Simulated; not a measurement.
# Magnetic state of GdCo3B2 from several starts

Wanted: the moments of GdCo3B2 and the energy of each order that was tried.

Main program and level: unnamed code; PBEsol with U = 6 eV on Gd f; plane-wave spin-polarised DFT, collinear, default PAW files, self-consistent single point.

### Step 1. Set-up

Symmetry: P6/mmm, No. 191, hexagonal system. The conventional cell has a = 5.059 Å, b = 5.059 Å, c = 3.019 Å, α = 90.00°, β = 90.00°, γ = 120.00°. Gd has 6 B at 2.92 Å and 12 Co at 2.95 Å and 2 Gd at 3.02 Å nearest. Nearest to Co lie 4 B at 2.10 Å and 4 Co at 2.53 Å and 4 Gd at 2.95 Å. B has 6 Co at 2.10 Å and 3 B at 2.92 Å and 3 Gd at 2.92 Å nearest. Farther neighbours are not listed.

### Step 2. Order 1, typed as ferro ++++

The first start has every moment pointing the same way.

Contents of input.yaml:

```yaml
crystal:
  lattice:
    - [5.059, 0.0, 0.0]
    - [-2.5295, 4.3812225177, 0.0]
    - [0.0, 0.0, 3.019]
  atoms:
    - { symbol: Gd, position: [0.0, 0.0, 0.0], spin: 7.0 }
    - { symbol: Co, position: [0.5, 0.0, 0.5], spin: 2.0 }
    - { symbol: Co, position: [0.5, 0.5, 0.5], spin: 2.0 }
    - { symbol: Co, position: [0.0, 0.5, 0.5], spin: 2.0 }
    - { symbol: B, position: [0.3333333333, 0.6666666667, 0.0] }
    - { symbol: B, position: [0.6666666667, 0.3333333333, 0.0] }
magnetization:
  spin_polarized: true
kpoints:
  mp_grid: { grid: [8, 8, 12] }
hamiltonian:
  xc: pbesol
  hubbard:
    sites: [{ species: Gd, l: f, u_eff: 6.0 }]
    projectors: ortho-atomic
scf:
  occupations: { method: fermi_dirac, width: 0.05 }
checkpoint:
  write: ground.run
  compress: false
  write_wavefunctions: false
  write_every: 100000
output:
  write_density: true
  write_potential: true
  elf: true
  volumetric_format: npy
```

Run with:

```bash
> dft run input.yaml --threads 4 --pin off --max-ram 8192MiB --backend cpu --events-out ev --progress --plain --runs-dir out
```

Numbers of over 12 decimals in the logs are rounded to 6 here.

What it wrote:

```text
Engine: dft, aarch64-unknown-linux-gnu
Pseudopotentials: kind: paw
Pseudopotential: Gd, paw, valence charge 18, recommended cutoff 420 eV (normal), Gd.paw
Pseudopotential: Co, paw, valence charge 17, recommended cutoff 420 eV (normal), Co.paw
Pseudopotential: B, paw, valence charge 3, recommended cutoff 420 eV (normal), B.paw
Functional definition: PBEsol
  exchange = pbesol_x
  correlation = pbesol_c
Crystal: 6 atoms, lattice volume = 66.915 Å³
Basis set: ecut = 420 eV, 1289 PW (Γ)
Bands: 53, of which v1, the nominal top of the filled ones, is band 38 counted from 1 (37 counted from 0)
Symmetry: 24 space group operations
Space group: P6/mmm (ITA 191), of the structure as read, at distance tolerance 4.1e-5 Å
Magnetic group: BNS 191.233 (UNI 1463), of the structure as read, at distance tolerance 4.1e-5 Å
k-points: 70 of 768
Non-local potential: Gd, projectors of the file, l = 0: 3, l = 1: 2, l = 2: 2, l = 3: 3
Non-local potential: Co, projectors of the file, l = 0: 3, l = 1: 2, l = 2: 3, l = 3: 1
Non-local potential: B, projectors of the file, l = 0: 2, l = 1: 2, l = 2: 1
PAW form: soft (Blöchl's): semilocal exchange-correlation on the pseudo side does not see the compensation charge
PAW frozen core: Gd, regenerated for the run's functional, and the local potential with it (the file was generated under x = pbe(κ = 0.804, μ = 0.219515), c = pbe(β = 0.066725))
PAW frozen core: Co, regenerated for the run's functional, and the local potential with it (the file was generated under x = pbe(κ = 0.804, μ = 0.219515), c = pbe(β = 0.066725))
PAW frozen core: B, regenerated for the run's functional, and the local potential with it (the file was generated under x = pbe(κ = 0.804, μ = 0.219515), c = pbe(β = 0.066725))
PAW one-centre angular grid: Gd, 590 points (default); XC on 64 Gauss nodes
PAW one-centre angular grid: Co, 590 points (default); XC on 64 Gauss nodes
PAW one-centre angular grid: B, 110 points (default); XC on 64 Gauss nodes
Initial density: superposition of atomic densities (chi_scale 0.1, normalization cell, long waves kept (reshape's long-wave potential 0.00 eV rms))
Starting moments: Σ|m| = 6 μB on 3 of 6 sites
Initial wavefunctions: pseudopotential atomic-orbital guess
Functional: x = pbesol(κ = 0.804, μ = 0.123457), c = pbesol(β = 0.046)
SCF iter   1: F=—  HF=-24817.011467 eV  |F-HF|=—  |Δ(HF+E_count)|=         —  Δρ=1.92e-1 (↑1.92e-1 ↓9.92e-2)  dr2=3.83e1  dr2_m=2.13e0  M=10.461 μB ∫|m|=10.989 μB  β_m=0.30  ethr=3.10e-3  ⟨swp⟩=5.5  Hψ=27566  notcnv=0  defer=13
preconditioner: auto → Kerker (q_TF=auto, 2.781 Å⁻¹)  [metal: Δε(μ)=0.004 eV  Ē_g=10.063 eV  σ=0.050 eV  W_gap=0.02  n_scr=26 (ndim 8)  ℏωp=31.8 eV  f_vac=0.000  D(μ)=5.45/eV (n_scr^D=68)]
spin=Collinear: Kerker preconditioning applied to the charge; magnetization (m = ρ↑ − ρ↓) channel mixes plain (no charge-response kernel on spin).
SCF iter   2: F=—  HF=-24814.781864 eV  |F-HF|=—  |Δ(HF+E_count)|=    2.23e0  Δρ=1.65e-1 (↑3.79e-2 ↓1.65e-1)  dr2=9.47e0  dr2_m=5.67e0  M=8.628 μB ∫|m|=9.248 μB  β_m=0.27  ethr=3.10e-3  ⟨swp⟩=2.2  Hψ=16069  notcnv=0
SCF iter   3: F=—  HF=-24814.091531 eV  |F-HF|=—  |Δ(HF+E_count)|=   6.90e-1  Δρ=7.67e-2 (↑7.67e-2 ↓7.44e-2)  dr2=4.21e-1  dr2_m=3.34e0  M=8.770 μB ∫|m|=9.423 μB  β_m=0.17  ethr=3.10e-3  ⟨swp⟩=2.2  Hψ=12681  notcnv=0
SCF iter   4: F=—  HF=-24814.570289 eV  |F-HF|=—  |Δ(HF+E_count)|=   4.79e-1  Δρ=6.84e-2 (↑4.84e-2 ↓6.84e-2)  dr2=4.12e-1  dr2_m=2.03e0  M=8.439 μB ∫|m|=8.973 μB  β_m=0.36  ethr=5.61e-4  ⟨swp⟩=2.2  Hψ=12609  notcnv=0
SCF iter   5: F=—  HF=-24815.023378 eV  |F-HF|=—  |Δ(HF+E_count)|=   4.53e-1  Δρ=3.06e-2 (↑3.06e-2 ↓1.91e-2)  dr2=9.88e-2  dr2_m=3.67e-1  M=7.865 μB ∫|m|=8.155 μB  β_m=0.66  ethr=5.50e-4  ⟨swp⟩=3.1  Hψ=14129  notcnv=0
SCF iter   6: F=—  HF=-24815.091391 eV  |F-HF|=—  |Δ(HF+E_count)|=   6.80e-2  Δρ=1.34e-2 (↑1.34e-2 ↓1.04e-2)  dr2=2.67e-1  dr2_m=2.92e-2  M=7.247 μB ∫|m|=7.449 μB  β_m=0.83  ethr=1.32e-4  ⟨swp⟩=3.0  Hψ=15409  notcnv=0
SCF iter   7: F=—  HF=-24815.132601 eV  |F-HF|=—  |Δ(HF+E_count)|=   4.12e-2  Δρ=6.53e-3 (↑4.69e-3 ↓6.53e-3)  dr2=3.72e-2  dr2_m=1.11e-2  M=6.932 μB ∫|m|=7.578 μB  β_m=0.79  ethr=1.32e-4  ⟨swp⟩=2.7  Hψ=14669  notcnv=0
SCF iter   8: F=—  HF=-24815.125624 eV  |F-HF|=—  |Δ(HF+E_count)|=   6.98e-3  Δρ=5.82e-3 (↑5.82e-3 ↓4.15e-3)  dr2=4.14e-2  dr2_m=1.09e-3  M=6.964 μB ∫|m|=7.537 μB  β_m=0.86  ethr=4.95e-5  ⟨swp⟩=2.5  Hψ=13925  notcnv=0
SCF iter   9: F=—  HF=-24815.122718 eV  |F-HF|=—  |Δ(HF+E_count)|=   2.91e-3  Δρ=3.20e-3 (↑1.48e-3 ↓3.20e-3)  dr2=9.21e-3  dr2_m=6.11e-4  M=7.007 μB ∫|m|=7.471 μB  β_m=0.93  ethr=4.95e-5  ⟨swp⟩=1.5  Hψ=8557  notcnv=0
SCF iter  10: F=—  HF=-24815.122215 eV  |F-HF|=—  |Δ(HF+E_count)|=   5.03e-4  Δρ=6.65e-4 (↑5.36e-4 ↓6.65e-4)  dr2=8.67e-5  dr2_m=2.06e-4  M=6.984 μB ∫|m|=7.507 μB  β_m=0.96  ethr=1.23e-5  ⟨swp⟩=1.2  Hψ=8036  notcnv=0
[...]
Initial density: handed on by an earlier stage of this run
Starting moments: Σ|m| = 6 μB on 3 of 6 sites; this step starts from the density that it was given
[...]
iteration 1: the SCF starts in the orbital order of the open f shells that the search before it chose, by its bands or by converging an SCF in each of two, with that order's moments; no other order was found more than 0.2 meV higher (one found slightly lower counts as degenerate)
preconditioner: auto → Kerker (q_TF=auto, 2.781 Å⁻¹)  [metal: Δε(μ)=0.022 eV  Ē_g=10.080 eV  σ=0.050 eV  W_gap=0.11  n_scr=26 (ndim 8)  ℏωp=31.8 eV  f_vac=0.000  D(μ)=3.18/eV (n_scr^D=32)]
spin=Collinear: Kerker preconditioning applied to the charge; magnetization (m = ρ↑ − ρ↓) channel mixes plain (no charge-response kernel on spin).
SCF iter   2: F=—  HF=-24815.126822 eV  |F-HF|=—  |Δ(HF+E_count)|=         —  Δρ=4.95e-3 (↑4.95e-3 ↓4.80e-3)  dr2=4.97e-2  dr2_m=8.50e-6  M=6.968 μB ∫|m|=7.531 μB  β_m=0.30  ethr=6.75e-7  ⟨swp⟩=2.9  Hψ=15387  notcnv=0
Mixer restart at iter 2: flushing history
SCF iter   3: F=—  HF=-24815.123494 eV  |F-HF|=—  |Δ(HF+E_count)|=   3.33e-3  Δρ=2.60e-3 (↑2.60e-3 ↓2.42e-3)  dr2=9.25e-3  dr2_m=7.63e-6  M=6.959 μB ∫|m|=7.536 μB  β_m=0.25  ethr=6.75e-7  ⟨swp⟩=3.0  Hψ=16570  notcnv=0
SCF iter   4: F=—  HF=-24815.122393 eV  |F-HF|=—  |Δ(HF+E_count)|=   1.10e-3  Δρ=2.40e-4 (↑2.40e-4 ↓2.33e-4)  dr2=3.69e-4  dr2_m=1.40e-6  M=6.962 μB ∫|m|=7.535 μB  β_m=0.50  ethr=6.75e-7  ⟨swp⟩=2.0  Hψ=13541  notcnv=0
SCF iter   5: F=—  HF=-24815.122317 eV  |F-HF|=—  |Δ(HF+E_count)|=   7.62e-5  Δρ=3.41e-4 (↑3.41e-4 ↓2.57e-4)  dr2=1.30e-4  dr2_m=1.48e-6  M=6.961 μB ∫|m|=7.537 μB  β_m=0.75  ethr=4.92e-7  ⟨swp⟩=2.0  Hψ=9517  notcnv=0
SCF iter   6: F=—  HF=-24815.122315 eV  |F-HF|=—  |Δ(HF+E_count)|=   1.39e-6  Δρ=1.23e-4 (↑1.23e-4 ↓6.73e-5)  dr2=1.46e-5  dr2_m=6.12e-7  M=6.960 μB ∫|m|=7.538 μB  β_m=0.71  ethr=1.73e-7  ⟨swp⟩=1.4  Hψ=8811  notcnv=0
SCF iter   7: F=—  HF=-24815.122313 eV  |F-HF|=—  |Δ(HF+E_count)|=   2.05e-6  Δρ=2.96e-5 (↑1.57e-5 ↓2.96e-5)  dr2=7.30e-7  dr2_m=2.10e-7  M=6.960 μB ∫|m|=7.538 μB  β_m=0.65  ethr=1.94e-8  ⟨swp⟩=2.5  Hψ=11771  notcnv=0
SCF iter   8: F=—  HF=-24815.122313 eV  |F-HF|=—  |Δ(HF+E_count)|=   6.92e-8  Δρ=4.42e-5 (↑1.88e-5 ↓4.42e-5)  dr2=1.76e-6  dr2_m=1.14e-7  M=6.960 μB ∫|m|=7.538 μB  β_m=0.65  ethr=9.73e-10  ⟨swp⟩=2.0  Hψ=11656  notcnv=0
SCF iter   9: F=—  HF=-24815.122313 eV  |F-HF|=—  |Δ(HF+E_count)|=   4.11e-8  Δρ=1.40e-5 (↑1.40e-5 ↓2.32e-6)  dr2=1.13e-7  dr2_m=2.97e-8  M=6.959 μB ∫|m|=7.539 μB  β_m=0.82  ethr=9.73e-10  ⟨swp⟩=2.2  Hψ=10208  notcnv=0
SCF iter  10: F=-24815.122313 eV  HF=-24815.122313 eV  |F-HF|=2.13e-8  |Δ(HF+E_count)|=   8.18e-9  Δρ=4.99e-6 (↑4.99e-6 ↓1.52e-6)  dr2=2.23e-8  dr2_m=2.45e-9  M=6.959 μB ∫|m|=7.539 μB  ethr=1.33e-10  ⟨swp⟩=2.6  Hψ=19379  notcnv=0
SCF 1 converged in 10 iterations: F = -24815.122313 eV  dr2 = 2.23e-8
  greatest PAW one-centre occupation: 1.000 electrons in one spin orbital (limit 2), on the Co atom at site 3 (counted from 0), in its partial waves of l = 0
SCF converged after 21 iterations (11 of them in the search for the orbital order of the open f shells)
Magnetization: 6.9591 μB (40.9795 up, 34.0205 down)
Absolute magnetization: 7.5393 μB (∫|ρ↑−ρ↓|, with the PAW one-centre terms)
Spin contamination: 0.1585 ħ² per cell (⟨S²⟩ above its minimum at these occupations)
Per-site moments (μB) at R_I (Å): [(7.061782, 1.204836), (-0.090746, 0.866386), (-0.090746, 0.866386), (-0.090746, 0.866386), (-0.00336995, 0.866386), (-0.00336995, 0.866386)]
Free energy (F): -24815.122313 eV
Harris-Foulkes:  -24815.122313 eV  (|F-HF|=2.13e-8)
Internal energy: -24815.095604 eV  (E = F + TS)
E sigma→0 (E₀):  -24815.108958 eV
Entropy (-TS):   -0.026710 eV (-4.452 meV/atom)
Fermi energy:    17.129479 eV
--- Per-component energies (eV) ---
  E_band       = -685.374084
  E_kinetic    = 1872.925177
  E_local      = -11298.410272  (includes V_loc(G=0)·N_el)
  E_nonlocal   = 1673.097980
  E_hartree    = 4803.148767
  E_xc         = -774.421566
  E_vxc        = -949.562591  (∫ρ·V_xc dr)
  E_hubbard    = 0.159544  (on-site DFT+U / exact-exchange correction)
  E_vhub       = -20.795499  (the Hubbard potential's part of the band-sum identity)
  E_paw        = -10942.000405  (= ΣΔE_a)
  E_vpaw       = -1568.942086  (= ΣTr[D̂ρ^β])
  E_aug_tail   = 0.000149  (compensation charges beyond the density's cutoff)
  E_ewald      = -10150.850827
  E_core_change = 1.255850  (= ΣΔE_core)
  E_smearing   = -0.026710  (= −TS)
  E_closure    = -0.000000  (closes the sum)
  Σ components = -24815.122313   (vs F -24815.122313, Δ=0.00e0)
--- Band table (eV; the first three rows and the last of 140) ---
  k-point 0 ↑: bands = [... 34 lower, 16.4179, 16.4179, 16.5634, 16.5634, 16.7546, 16.7546, 16.8460, 17.6502, ... 11 higher]
  k-point 1 ↑: bands = [... 34 lower, 16.4356, 16.4356, 16.4533, 16.4533, 16.8205, 17.0015, 17.0015, 17.6510, ... 11 higher]
  k-point 2 ↑: bands = [... 34 lower, 16.3401, 16.3401, 16.4849, 16.4849, 16.7520, 17.2071, 17.2071, 17.6532, ... 11 higher]
  k-point 69 ↓: bands = [... 34 lower, 16.7562, 17.2024, 18.9695, 20.0458, 20.7652, 21.0846, 21.1188, 21.2051, ... 11 higher]
Occupation matrices written to <dir>
```

Wall time 25 s (4 threads of Arm Neoverse V2, shared host); peak memory 0.79 GiB; 96 s of CPU time.

Site moment by atom:

```
atom  site moment (μB)
 Gd1              7.06
 Co2             -0.09
 Co3             -0.09
 Co4             -0.09
  B5              0.00
  B6              0.00
```

The run ends ferromagnetic, with moments up to 7.06 μB; some typed moments fell under 0.15 μB.

Spin density in the ab plane at fractional z = 0.000, with atoms of Gd and B within 0.2 Å of it.

Ten even steps from '0' (0 e/Å³) to '9' (14 e/Å³), each cell a mean:
```
61000000000027
10000000000012
00000000000000
00000000000000
00000000000000
00000000000000
00000000000000
00000000000000
00000000000000
00000000000000
00000000000000
00000000000000
43000000000001
94000000000016
```
Columns run along a (5.1 Å), rows up along b (5.1 Å). Atoms in or near the plane, at fractional coordinates: Gd at (0.00, 0.00), B at (0.33, 0.67), B at (0.67, 0.33).

Valence density in the ab plane at fractional z = 0.000, with atoms of Gd and B within 0.2 Å of it. It is the smooth field of the valence electrons, not physical close to the nuclei.

Values in e/Å³, 14 rows by 14 columns, each cell a mean:
```
10  4  1  0  0  0  0  0  0  0  0  1  6 11
 4  1  0  0  0  0  0  0  0  0  0  1  4  6
 1  0  0  0  0  1  1  0  0  0  0  1  1  1
 0  0  0  0  1  1  1  0  0  0  0  0  0  0
 0  0  0  1  0  0  1  0  0  0  0  0  0  0
 0  0  0  1  1  1  0  0  0  0  0  0  0  0
 0  0  0  1  1  0  0  0  0  0  0  0  0  0
 0  0  0  0  0  0  0  0  0  1  1  1  0  0
 0  0  0  0  0  0  0  0  1  0  1  1  0  0
 0  0  0  0  0  0  0  1  1  0  1  0  0  0
 0  1  1  0  0  0  0  1  1  1  0  0  0  0
 3  3  2  1  0  0  0  0  0  0  0  0  0  1
 8  7  3  1  0  0  0  0  0  0  0  0  1  4
13  8  3  0  0  0  0  0  0  0  0  1  4 10
```
Columns run along a (5.1 Å), rows up along b (5.1 Å). Atoms in or near the plane, at fractional coordinates: Gd at (0.00, 0.00), B at (0.33, 0.67), B at (0.67, 0.33).

ELF in the ab plane at fractional z = 0.000, with atoms of Gd and B within 0.2 Å of it. It is the smooth field of the valence electrons, not physical close to the nuclei.

Ten even steps from '0' (0.04) to '9' (0.82), each cell a mean:
```
79512454311796
96125676412799
41256667411577
02562147410121
24740056421111
35741475344443
46766754567764
45666445754675
22222347401664
10001266102652
34410266446521
89840267775215
89940256542169
28831244320497
```
Columns run along a (5.1 Å), rows up along b (5.1 Å). Atoms in or near the plane, at fractional coordinates: Gd at (0.00, 0.00), B at (0.33, 0.67), B at (0.67, 0.33).

### Step 3. Run 2 (ferri ++−−)

Now an order with opposed moments, at the same cutoff and smearing.

input.yaml, the sections that differ from step 2:

```yaml
crystal:
  lattice:
    - [5.059, 0.0, 0.0]
    - [-2.5295, 4.3812225177, 0.0]
    - [0.0, 0.0, 3.019]
  atoms:
    - { symbol: Gd, position: [0.0, 0.0, 0.0], spin: 7.0 }
    - { symbol: Co, position: [0.5, 0.0, 0.5], spin: 2.0 }
    - { symbol: Co, position: [0.5, 0.5, 0.5], spin: -2.0 }
    - { symbol: Co, position: [0.0, 0.5, 0.5], spin: -2.0 }
    - { symbol: B, position: [0.3333333333, 0.6666666667, 0.0] }
    - { symbol: B, position: [0.6666666667, 0.3333333333, 0.0] }
# magnetization, kpoints, hamiltonian, scf, checkpoint: as in step 2
# output: removed
```

What it wrote:

```text
[...]
Crystal: 6 atoms, lattice volume = 66.915 Å³
Basis set: ecut = 420 eV, 1289 PW (Γ)
Bands: 53, of which v1, the nominal top of the filled ones, is band 38 counted from 1 (37 counted from 0)
Symmetry: 8 space group operations
[...]
k-points: 147 of 768
[...]
Starting moments: Σ|m| = 6 μB on 3 of 6 sites
[...]
SCF iter   1: F=—  HF=-24817.243482 eV  |F-HF|=—  |Δ(HF+E_count)|=         —  Δρ=1.65e-1 (↑1.33e-1 ↓1.65e-1)  dr2=3.73e1  dr2_m=1.88e0  M=5.874 μB ∫|m|=11.260 μB  β_m=0.30  ethr=3.10e-3  ⟨swp⟩=5.3  Hψ=58741  notcnv=0  defer=84
[...]
SCF iter  11: F=-24815.122313 eV  HF=-24815.122313 eV  |F-HF|=7.25e-8  |Δ(HF+E_count)|=  7.28e-11  Δρ=6.54e-6 (↑6.54e-6 ↓5.41e-6)  dr2=7.84e-8  dr2_m=1.25e-9  M=6.959 μB ∫|m|=7.539 μB  ethr=1.33e-10  ⟨swp⟩=1.9  Hψ=34704  notcnv=0
SCF 1 converged in 11 iterations: F = -24815.122313 eV  dr2 = 7.84e-8
[...]
SCF converged after 26 iterations (15 of them in the search for the orbital order of the open f shells)
Magnetization: 6.9590 μB (40.9795 up, 34.0205 down)
Absolute magnetization: 7.5395 μB (∫|ρ↑−ρ↓|, with the PAW one-centre terms)
[...]
Per-site moments (μB) at R_I (Å): [(7.061791, 1.204836), (-0.090823, 0.866386), (-0.090783, 0.866386), (-0.090783, 0.866386), (-0.00336415, 0.866386), (-0.00336415, 0.866386)]
Free energy (F): -24815.122313 eV
[...]
Internal energy: -24815.095602 eV  (E = F + TS)
E sigma→0 (E₀):  -24815.108958 eV
Entropy (-TS):   -0.026711 eV (-4.452 meV/atom)
Fermi energy:    17.129477 eV
[...]
Occupation matrices written to <dir>
```

It took 56 s on 4 threads; peak memory 1.1 GiB.

Site moment by atom:

```
atom  site moment (μB)
 Gd1              7.06
 Co2             -0.09
 Co3             -0.09
 Co4             -0.09
  B5              0.00
  B6              0.00
```

The run ends ferromagnetic, with moments up to 7.06 μB; some typed moments fell under 0.15 μB.

### Step 4. Start 3: antiferro q=(0,1/2,0) +−+−+−+−

Wavevectors q are in fractions of the reciprocal vectors of the first cell as typed.

This order needs a doubled cell of 12 atoms.

input.yaml, the sections that differ from step 3:

```yaml
crystal:
  lattice:
    - [5.059, 0.0, 0.0]
    - [-5.059, 8.7624450354, 0.0]
    - [0.0, 0.0, 3.019]
  atoms:
    - { symbol: Gd, position: [0.0, 0.0, 0.0], spin: 7.0 }
    - { symbol: Gd, position: [0.0, 0.5, 0.0], spin: -7.0 }
    - { symbol: Co, position: [0.5, 0.0, 0.5], spin: 2.0 }
    - { symbol: Co, position: [0.5, 0.5, 0.5], spin: -2.0 }
    - { symbol: Co, position: [0.5, 0.25, 0.5], spin: 2.0 }
    - { symbol: Co, position: [0.5, 0.75, 0.5], spin: -2.0 }
    - { symbol: Co, position: [0.0, 0.25, 0.5], spin: 2.0 }
    - { symbol: Co, position: [0.0, 0.75, 0.5], spin: -2.0 }
    - { symbol: B, position: [0.3333333333, 0.3333333334, 0.0] }
    - { symbol: B, position: [0.3333333333, 0.8333333333, 0.0] }
    - { symbol: B, position: [0.6666666667, 0.1666666666, 0.0] }
    - { symbol: B, position: [0.6666666667, 0.6666666666, 0.0] }
kpoints:
  mp_grid: { grid: [8, 4, 12] }
# magnetization, hamiltonian, scf, checkpoint: as in step 3
```

What it wrote:

```text
[...]
Crystal: 12 atoms, lattice volume = 133.830 Å³
Basis set: ecut = 420 eV, 2583 PW (Γ)
Bands: 106, of which v1, the nominal top of the filled ones, is band 75 counted from 1 (74 counted from 0)
Symmetry: 4 space group operations
[...]
k-points: 91 of 384 (time reversal used)
[...]
Starting moments: Σ|m| = 12 μB on 6 of 12 sites
[...]
Free energy (F): -49630.230457 eV
[...]
Internal energy: -49630.177819 eV  (E = F + TS)
E sigma→0 (E₀):  -49630.204138 eV
Entropy (-TS):   -0.052638 eV (-4.387 meV/atom)
Fermi energy:    17.126114 eV
[...]
Occupation matrices written to <dir>
[key lines of the parts left out:]
SCF converged after 30 iterations (14 of them in the search for the orbital order of the open f shells)
Magnetization: 0.0000 μB (75.0000 up, 75.0000 down)
```

Run time: 4.8 min. Hardware: 4 threads; peak memory 2.6 GiB.

Site moment by atom:

```
atom  site moment (μB)
 Gd1              7.04
 Gd2             -7.04
 Co3             -0.09
 Co4              0.09
 Co5              0.00
 Co6              0.00
 Co7              0.00
 Co8              0.00
  B9              0.00
 B10              0.00
 B11              0.00
 B12              0.00
```

The run ends antiferromagnetic, with moments up to 7.04 μB; some typed moments fell under 0.15 μB, 1.18 meV an atom above the first run in free energy.

[end of part 1 of 2]

[Logs and program files are shortened in this print: banners, set-up blocks, solver, clock and traceback lines can be left out without a mark of their own.]

[Logs are printed without paths, hosts, clocks, repeated set-up lines and the standing remarks that a program may print on its own settings, such as how far it seeks lower states.]

[Hosts, paths, dates, database ids (printed as entryN), source tags and the programs' standing remarks are cut or masked in the printed files.]

[Where a cell is said to come from a database of computed structures, the database is the Materials Project.]
